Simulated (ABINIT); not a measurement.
# Quasiparticle gap of Be2C (Fm-3m) in ABINIT, part 2 of 3

Aim: the G0W0 gap of Be2C (Fm-3m) on PBE, step by step.

ABINIT 10.8.3; PBE and many-body steps on it, plane waves. Known limits of the many-body steps: not at the basis limit; coarse k mesh.

So far. Step 2 (Ground state): The gap is indirect, with the least direct gap 3.00 eV higher.

The database entry behind the starting cell differs from later determinations by our own check (0.1 to 0.3 % short, probably kX units), so it need not match the best structure at ambient conditions.

**3. Bands along the symmetry lines**

Level of this step: DFT, PBE, plane waves, norm-conserving pseudopotentials (ABINIT).

The cheap functional maps the bands first; the places of the edges decide which points the dearer methods must see.

run.abi reads:

```
acell 3*1.0 Angstrom
rprim 
  -0.000000000000 2.165000000000 2.165000000000
  2.165000000000 -0.000000000000 2.165000000000
  2.165000000000 2.165000000000 -0.000000000000
ntypat 2
znucl 4 6
natom 3
typat 1 1 2
xred 
  0.250000000000 0.250000000000 0.250000000000
  0.750000000000 0.750000000000 0.750000000000
  0.000000000000 0.000000000000 0.000000000000
pp_dirpath "pseudos"
pseudos "Be.upf, C.upf"
ecut 38
iscf -2
irdden 1
kptopt 0
nkpt 50
kpt 
  0.00000000 0.00000000 0.00000000
  0.06250000 0.00000000 0.06250000
  0.12500000 0.00000000 0.12500000
  0.18750000 0.00000000 0.18750000
  0.25000000 0.00000000 0.25000000
  0.31250000 0.00000000 0.31250000
  0.37500000 0.00000000 0.37500000
  0.43750000 0.00000000 0.43750000
  0.50000000 0.00000000 0.50000000
  0.51562500 0.03125000 0.51562500
  0.53125000 0.06250000 0.53125000
  0.54687500 0.09375000 0.54687500
  0.56250000 0.12500000 0.56250000
  0.57812500 0.15625000 0.57812500
  0.59375000 0.18750000 0.59375000
  0.60937500 0.21875000 0.60937500
  0.62500000 0.25000000 0.62500000
  0.37500000 0.37500000 0.75000000
  0.32812500 0.32812500 0.65625000
  0.28125000 0.28125000 0.56250000
  0.23437500 0.23437500 0.46875000
  0.18750000 0.18750000 0.37500000
  0.14062500 0.14062500 0.28125000
  0.09375000 0.09375000 0.18750000
  0.04687500 0.04687500 0.09375000
  0.00000000 0.00000000 0.00000000
  0.06250000 0.06250000 0.06250000
  0.12500000 0.12500000 0.12500000
  0.18750000 0.18750000 0.18750000
  0.25000000 0.25000000 0.25000000
  0.31250000 0.31250000 0.31250000
  0.37500000 0.37500000 0.37500000
  0.43750000 0.43750000 0.43750000
  0.50000000 0.50000000 0.50000000
  0.50000000 0.46875000 0.53125000
  0.50000000 0.43750000 0.56250000
  0.50000000 0.40625000 0.59375000
  0.50000000 0.37500000 0.62500000
  0.50000000 0.34375000 0.65625000
  0.50000000 0.31250000 0.68750000
  0.50000000 0.28125000 0.71875000
  0.50000000 0.25000000 0.75000000
  0.50000000 0.21875000 0.71875000
  0.50000000 0.18750000 0.68750000
  0.50000000 0.15625000 0.65625000
  0.50000000 0.12500000 0.62500000
  0.50000000 0.09375000 0.59375000
  0.50000000 0.06250000 0.56250000
  0.50000000 0.03125000 0.53125000
  0.50000000 0.00000000 0.50000000
istwfk *1
nband 13
nbdbuf 2
tolwfr 1e-08
nstep 40
prtwf 0
prtvol 0
indata_prefix "in"
outdata_prefix "out"
tmpdata_prefix "tmp"
```

On the command line:

```
> OMP_NUM_THREADS=1 mpirun -n 4 abinit run.abi > log
```

Numbers of over 12 decimals in the logs are rounded to 6 here.

The log of the run:

```text
.Version 10.8.3 of ABINIT. v10.8.2 released Aug 2026.

 Symmetries : space group Fm -3 m (#225); Bravais cF (face-center cubic)
[... echo of the input left out ...]
== DATASET  1 ==================================================================
-   mpi_nproc: 4, omp_nthreads: 1 (-1 if OMP is not activated)

--- !DatasetInfo
iteration_state: {dtset: 1, }
dimensions: {natom: 3, nkpt: 50, mband: 13, nsppol: 1, nspinor: 1, nspden: 1, mpw: 1554, }
cutoff_energies: {ecut:  38.0, pawecutdg:  -1.0, }
electrons: {nelect:   1.20000000E+01, charge:   0.00000000E+00, occopt:   1.00000000E+00, tsmear:   1.00000000E-02, }

 Real(R)+Recip(G) space primitive vectors, cartesian coordinates (Bohr,Bohr^-1):
 R(1)=  0.0000000  4.0912571  4.0912571  G(1)= -0.1222118  0.1222118  0.1222118
 R(2)=  4.0912571  0.0000000  4.0912571  G(2)=  0.1222118 -0.1222118  0.1222118
 R(3)=  4.0912571  4.0912571  0.0000000  G(3)=  0.1222118  0.1222118 -0.1222118
 Unit cell volume ucvol=  1.3696207E+02 bohr^3
 Angles (23,13,12)=  6.00000000E+01  6.00000000E+01  6.00000000E+01 degrees

 getcut: wavevector=  0.0000  0.0000  0.0000  ngfft=  36  36  36
         ecut(hartree)=     38.000   => boxcut(ratio)=   2.24220

 getcut : COMMENT -
  Note that boxcut > 2.2 ; recall that boxcut=Gcut(box)/Gcut(sphere) = 2
  is sufficient for exact treatment of convolution.
  Such a large boxcut is a waste : you could raise ecut
  e.g. ecut=   47.760760 Hartrees makes boxcut=2

--- Pseudopotential description ------------------------------------------------
- Be Generated using ONCVPSP code by D. R. Hamann
-  4.00000   4.00000  171031                  znucl, zion, pspdat
12 -101130 1 -1 1358                          pspcod,pspxc,lmax,lloc,mmax
     nproj     2     2
  pspatm : epsatm=    3.09777737
         --- l  ekb(1:nproj) -->
             0   -6.963791   -2.566656
             1   -2.597416   -0.573818
 pspatm: atomic psp has been read  and splines computed

- C Generated using ONCVPSP code by D. R. Hamann
-  6.00000   4.00000  171031                  znucl, zion, pspdat
12 -101130 1 -1 1248                          pspcod,pspxc,lmax,lloc,mmax
     nproj     2     2
  pspatm : epsatm=    4.31346680
         --- l  ekb(1:nproj) -->
             0    6.481548    0.385504
[...]
pspatm: atomic psp has been read  and splines computed

--------------------------------------------------------------------------------

================================================================================
 prteigrs : about to open file out_EIG
 Non-SCF case, kpt    1 (  0.00000  0.00000  0.00000), residuals and eigenvalues=
  8.34E-09  6.77E-10  1.14E-09  1.24E-09  1.59E-09  3.09E-09  1.32E-09  4.11E-09
  4.13E-09  2.48E-09  1.76E-09  5.72E-09  1.48E-08
 -3.3665E+00 -3.3651E+00 -2.5755E-01  2.9454E-01  2.9454E-01  2.9454E-01
  4.4785E-01  4.4785E-01  4.4785E-01  5.4267E-01  7.7960E-01  7.7960E-01
  7.7960E-01
[...]
8.36E-09  6.18E-09  7.33E-09  1.78E-08  3.16E-07
[...]
8.1312E-01
[...]
Non-SCF case, kpt   49 (  0.50000  0.03125  0.53125), residuals and eigenvalues=
[...]
8.9171E-01
 Non-SCF case, kpt   50 (  0.50000  0.00000  0.50000), residuals and eigenvalues=
[...]
-3.3660E+00 -3.3656E+00 -1.2519E-01  4.6206E-02  1.2105E-01  1.2105E-01
  3.3770E-01  5.0724E-01  7.8193E-01  7.8193E-01  8.5725E-01  8.9089E-01
  8.9089E-01

--- !ResultsGS
iteration_state: {dtset: 1, }
comment   : Summary of ground state results
lattice_vectors:
- [ -0.0000000,   4.0912571,   4.0912571, ]
- [  4.0912571,  -0.0000000,   4.0912571, ]
- [  4.0912571,   4.0912571,  -0.0000000, ]
lattice_lengths: [   5.78591,    5.78591,    5.78591, ]
lattice_angles: [ 60.000,  60.000,  60.000, ] # degrees, (23, 13, 12)
lattice_volume:   1.3696207E+02
convergence: {deltae:  0.000E+00, res2:  0.000E+00, residm:  9.884E-09, diffor:  0.000E+00, }
etotal    :  -3.39588598E+01
entropy   :   0.00000000E+00
fermie    :   2.94541807E-01
cartesian_stress_tensor: null
pressure_GPa: null
xred      :
- [  2.5000E-01,   2.5000E-01,   2.5000E-01, Be]
- [  7.5000E-01,   7.5000E-01,   7.5000E-01, Be]
- [  0.0000E+00,   0.0000E+00,   0.0000E+00,  C]
cartesian_forces: null
force_length_stats: {min: null, max: null, mean: null, }

 Integrated electronic density in atomic spheres:
 ------------------------------------------------
 Atom  Sphere_radius  Integrated_density
[...]
================================================================================

 ----iterations are completed or convergence reached----

 Mean square residual over all n,k,spin=   42.359E-10; max=  98.836E-10
 reduced coordinates (array xred) for    3 atoms
[...]
0.750000000000      0.750000000000      0.750000000000
       0.000000000000      0.000000000000      0.000000000000

 cartesian coordinates (angstrom) at end:
    1      1.082500     1.082500     1.082500
    2      3.247500     3.247500     3.247500
    3      0.000000     0.000000     0.000000
 length scales=  1.889726125908  1.889726125908  1.889726125908 bohr
              =  1.000000000000  1.000000000000  1.000000000000 angstroms
 prteigrs : about to open file out_EIG
 Eigenvalues (hartree) for nkpt=  50  k points:
 kpt#   1, nband= 13, wtk=  1.00000, kpt=  0.0000  0.0000  0.0000 (reduced coord)
[...]
kpt#   2, nband= 13, wtk=  1.00000, kpt=  0.0625  0.0000  0.0625 (reduced coord)
[...]
kpt#   3, nband= 13, wtk=  1.00000, kpt=  0.1250  0.0000  0.1250 (reduced coord)
[...]
kpt#  49, nband= 13, wtk=  1.00000, kpt=  0.5000  0.0313  0.5313 (reduced coord)
  -3.36602   -3.36558   -0.12479    0.04671    0.11833    0.12004    0.34258    0.50977
   0.77629    0.78265    0.85232    0.88685    0.89171
 kpt#  50, nband= 13, wtk=  1.00000, kpt=  0.5000  0.0000  0.5000 (reduced coord)
  -3.36599   -3.36558   -0.12519    0.04621    0.12105    0.12105    0.33770    0.50724
   0.78193    0.78193    0.85725    0.89089    0.89089

== END DATASET(S) ==============================================================
================================================================================

 -outvars: echo values of variables after computation  --------
            nband          13
             nkpt          50
          spgroup         225
 [... the other variables as echoed above ...]

 Calculation completed.
```

It took 5.4 s on 4 MPI ranks of Intel Xeon Platinum 8488C (Sapphire Rapids), shared host; peak memory 0.28 GiB.

This step gave:

```
gap                        : 1.174 eV
k of the valence top       : 0, 0, 0
k of the conduction bottom : 0.5, 0, 0.5
least direct gap           : 4.172 eV
```

The gap is 1.174 eV, as in the run before at this level.

Electronic bands along the path, in eV, zero at the top of the highest filled band; v1 is the highest filled band, c1 the lowest empty one:

```tsv
point	v4	v3	v2	v1	c1	c2	c3	c4
Γ	-15.02	0.00	0.00	0.00	4.17	4.17	4.17	6.75
halfway	-13.74	-3.15	-3.10	-3.10	4.14	4.95	8.50	8.50
X	-11.42	-6.76	-4.72	-4.72	1.17	5.79	13.26	13.26
halfway	-11.34	-6.64	-5.54	-4.53	2.03	6.38	12.74	12.77
U	-11.26	-6.84	-6.27	-3.98	3.32	8.34	11.56	11.59
jump to K	-11.26	-6.84	-6.27	-3.98	3.32	8.34	11.56	11.59
halfway	-13.58	-5.05	-3.60	-1.09	5.92	6.31	7.73	8.25
Γ	-15.02	0.00	0.00	0.00	4.17	4.17	4.17	6.75
halfway	-14.05	-4.82	-1.16	-1.16	5.52	5.52	6.20	8.63
L	-12.17	-8.71	-1.83	-1.83	5.05	5.05	7.04	9.82
halfway	-11.71	-8.03	-4.11	-3.38	5.18	6.63	9.81	10.66
W	-11.10	-6.25	-5.89	-5.89	5.72	8.16	9.59	9.59
halfway	-11.27	-6.53	-5.56	-5.11	2.96	6.84	11.20	13.19
X	-11.42	-6.76	-4.72	-4.72	1.17	5.79	13.26	13.26
```

The electronic bands as a text plot (rows in eV, shown from -8.0 to 7.2 only):

```
    6.9 |+++++          +        ++  ++++      +++    ++     +
    6.2 |             ++        +++         +++      +        ++
    5.6 |  +++    ++++        ++ ++++      +++++    +  +++++    +
    5.0 | +  +++++          ++     +++   ++     +++++++
    4.3 |++++ ++           +         ++++                   +
    3.7 |
    3.1 |       ++       ++                                  +
    2.4 |               +                                     +
    1.8 |         +    +                                       +
    1.2 |          ++++                                         +
    0.5 |
   -0.1 |**                        ******
   -0.7 | ***                    **  *  ****
   -1.4 |  **                   *  **       ****
   -2.0 |    *                **   **    **     *****
   -2.6 |                   **   **                 **
   -3.3 |     **           *               *         **
   -3.9 |       **       **     ***                   **
   -4.5 |       *********     **            *          **      **
   -5.2 |         *   *     **  *                       **   ***
   -5.8 |              **  *                             *****
   -6.4 |          ** *****   **             **          *******
   -7.1 |            *    ****                          *       *
   -7.7 |                                      *       *
         Γ           X  U|K            Γ         L        W     X
```

**4. Empty states on the mesh, 4×4×4 mesh, 25 bands**

The sums over transitions need many empty states on a uniform mesh; this step solves for them.

run.abi reads:

```
acell 3*1.0 Angstrom
rprim 
  -0.000000000000 2.165000000000 2.165000000000
  2.165000000000 -0.000000000000 2.165000000000
  2.165000000000 2.165000000000 -0.000000000000
ntypat 2
znucl 4 6
natom 3
typat 1 1 2
xred 
  0.250000000000 0.250000000000 0.250000000000
  0.750000000000 0.750000000000 0.750000000000
  0.000000000000 0.000000000000 0.000000000000
pp_dirpath "pseudos"
pseudos "Be.upf, C.upf"
ecut 38
ngkpt 4 4 4
nshiftk 1
shiftk 0 0 0
kptopt 1
chksymbreak 0
iscf -2
irdden 1
istwfk *1
nband 25
nbdbuf 4
tolwfr 1e-09
nstep 60
prtvol 0
indata_prefix "in"
outdata_prefix "out"
tmpdata_prefix "tmp"
```

The log of the run:

```text
.Version 10.8.3 of ABINIT. v10.8.2 released Aug 2026.

 Symmetries : space group Fm -3 m (#225); Bravais cF (face-center cubic)
[... echo of the input left out ...]
== DATASET  1 ==================================================================
-   mpi_nproc: 4, omp_nthreads: 1 (-1 if OMP is not activated)

--- !DatasetInfo
iteration_state: {dtset: 1, }
dimensions: {natom: 3, nkpt: 8, mband: 25, nsppol: 1, nspinor: 1, nspden: 1, mpw: 1540, }
cutoff_energies: {ecut:  38.0, pawecutdg:  -1.0, }
electrons: {nelect:   1.20000000E+01, charge:   0.00000000E+00, occopt:   1.00000000E+00, tsmear:   1.00000000E-02, }

 Real(R)+Recip(G) space primitive vectors, cartesian coordinates (Bohr,Bohr^-1):
 R(1)=  0.0000000  4.0912571  4.0912571  G(1)= -0.1222118  0.1222118  0.1222118
 R(2)=  4.0912571  0.0000000  4.0912571  G(2)=  0.1222118 -0.1222118  0.1222118
 R(3)=  4.0912571  4.0912571  0.0000000  G(3)=  0.1222118  0.1222118 -0.1222118
 Unit cell volume ucvol=  1.3696207E+02 bohr^3
 Angles (23,13,12)=  6.00000000E+01  6.00000000E+01  6.00000000E+01 degrees

 getcut: wavevector=  0.0000  0.0000  0.0000  ngfft=  36  36  36
         ecut(hartree)=     38.000   => boxcut(ratio)=   2.24220

 getcut : COMMENT -
  Note that boxcut > 2.2 ; recall that boxcut=Gcut(box)/Gcut(sphere) = 2
  is sufficient for exact treatment of convolution.
  Such a large boxcut is a waste : you could raise ecut
  e.g. ecut=   47.760760 Hartrees makes boxcut=2

--- Pseudopotential description ------------------------------------------------
- Be Generated using ONCVPSP code by D. R. Hamann
-  4.00000   4.00000  171031                  znucl, zion, pspdat
12 -101130 1 -1 1358                          pspcod,pspxc,lmax,lloc,mmax
     nproj     2     2
  pspatm : epsatm=    3.09777737
         --- l  ekb(1:nproj) -->
             0   -6.963791   -2.566656
             1   -2.597416   -0.573818
 pspatm: atomic psp has been read  and splines computed

- C Generated using ONCVPSP code by D. R. Hamann
-  6.00000   4.00000  171031                  znucl, zion, pspdat
12 -101130 1 -1 1248                          pspcod,pspxc,lmax,lloc,mmax
     nproj     2     2
  pspatm : epsatm=    4.31346680
         --- l  ekb(1:nproj) -->
             0    6.481548    0.385504
[...]
pspatm: atomic psp has been read  and splines computed

--------------------------------------------------------------------------------

================================================================================
 prteigrs : about to open file out_EIG
 Non-SCF case, kpt    1 (  0.00000  0.00000  0.00000), residuals and eigenvalues=
  7.64E-11  1.16E-10  1.92E-10  7.66E-11  1.37E-10  3.81E-10  6.90E-11  2.55E-10
  3.98E-10  2.08E-10  1.04E-10  2.10E-10  5.73E-10  5.30E-10  4.56E-10  5.94E-10
  4.84E-10  7.69E-11  9.12E-11  5.12E-10  4.17E-10  7.57E-10  1.25E-09  7.77E-06
  6.47E-05
 -3.3665E+00 -3.3651E+00 -2.5755E-01  2.9454E-01  2.9454E-01  2.9454E-01
  4.4785E-01  4.4785E-01  4.4785E-01  5.4267E-01  7.7960E-01  7.7960E-01
  7.7960E-01  9.0978E-01  9.0978E-01  1.0097E+00  1.2241E+00  1.3694E+00
  1.3694E+00  1.3694E+00  1.9454E+00  1.9454E+00  1.9454E+00  2.0566E+00
  2.0566E+00
 prteigrs : prtvol=0 or 1, do not print more k-points.

--- !ResultsGS
iteration_state: {dtset: 1, }
comment   : Summary of ground state results
lattice_vectors:
- [ -0.0000000,   4.0912571,   4.0912571, ]
- [  4.0912571,  -0.0000000,   4.0912571, ]
- [  4.0912571,   4.0912571,  -0.0000000, ]
lattice_lengths: [   5.78591,    5.78591,    5.78591, ]
lattice_angles: [ 60.000,  60.000,  60.000, ] # degrees, (23, 13, 12)
lattice_volume:   1.3696207E+02
convergence: {deltae:  0.000E+00, res2:  0.000E+00, residm:  9.618E-10, diffor:  0.000E+00, }
etotal    :  -3.39588598E+01
entropy   :   0.00000000E+00
fermie    :   2.94541807E-01
cartesian_stress_tensor: null
pressure_GPa: null
xred      :
- [  2.5000E-01,   2.5000E-01,   2.5000E-01, Be]
- [  7.5000E-01,   7.5000E-01,   7.5000E-01, Be]
- [  0.0000E+00,   0.0000E+00,   0.0000E+00,  C]
cartesian_forces: null
force_length_stats: {min: null, max: null, mean: null, }

 Integrated electronic density in atomic spheres:
 ------------------------------------------------
 Atom  Sphere_radius  Integrated_density
[...]
================================================================================

 ----iterations are completed or convergence reached----

 Mean square residual over all n,k,spin=   34.933E-11; max=  96.185E-11
 reduced coordinates (array xred) for    3 atoms
[...]
0.750000000000      0.750000000000      0.750000000000
       0.000000000000      0.000000000000      0.000000000000

 cartesian coordinates (angstrom) at end:
    1      1.082500     1.082500     1.082500
    2      3.247500     3.247500     3.247500
    3      0.000000     0.000000     0.000000
 length scales=  1.889726125908  1.889726125908  1.889726125908 bohr
              =  1.000000000000  1.000000000000  1.000000000000 angstroms
 prteigrs : about to open file out_EIG
 Eigenvalues (hartree) for nkpt=   8  k points:
 kpt#   1, nband= 25, wtk=  0.01563, kpt=  0.0000  0.0000  0.0000 (reduced coord)
  -3.36647   -3.36509   -0.25755    0.29454    0.29454    0.29454    0.44785    0.44785
   0.44785    0.54267    0.77960    0.77960    0.77960    0.90978    0.90978    1.00967
   1.22410    1.36942    1.36942    1.36942    1.94536    1.94536    1.94536    2.05658
   2.05661
 prteigrs : prtvol=0 or 1, do not print more k-points.

== END DATASET(S) ==============================================================
================================================================================

 -outvars: echo values of variables after computation  --------
            nband          25
             nkpt           8
          spgroup         225
 [... the other variables as echoed above ...]

 Calculation completed.
```

It took 2.7 s on 4 MPI ranks; peak memory 0.08 GiB.

Numbers from this step:

```yaml
gap: 1.174 eV
k_of_the_valence_top: 0, 0, 0
k_of_the_conduction_bottom: 0.5, 0.5, 0
least_direct_gap: 4.172 eV
k_points_computed: 8
lowest_point_of_the_top_converged_band_above_the_valence_top: 31.28 eV
```

On this mesh the gap is 1.174 eV.

(Part 2 of 3 ends here.)

[Paths, hosts, dates, memory and timing lines, banners, echoed tables and standing remarks are left out of the program output.]

[Logs are printed without paths, hosts, clocks, repeated set-up lines and the standing remarks that a program may print on its own settings, such as how far it seeks lower states.]

[Runs of the session that timed out or met a known fault of the program may be left out.]

[Hosts, paths, dates, database ids (printed as entryN), source tags and the programs' standing remarks are cut or masked in the printed files.]

[G0W0 gaps are taken among the corrected bands and points alone; a level outside them can change the order at an edge.]

[Where the unnamed code stands beside ABINIT at settings called matched, ABINIT's density can come from a denser mesh and the files from another edition; pairs whose starting gaps differed by over 0.03 eV were left out, so agreement reads better than it is.]
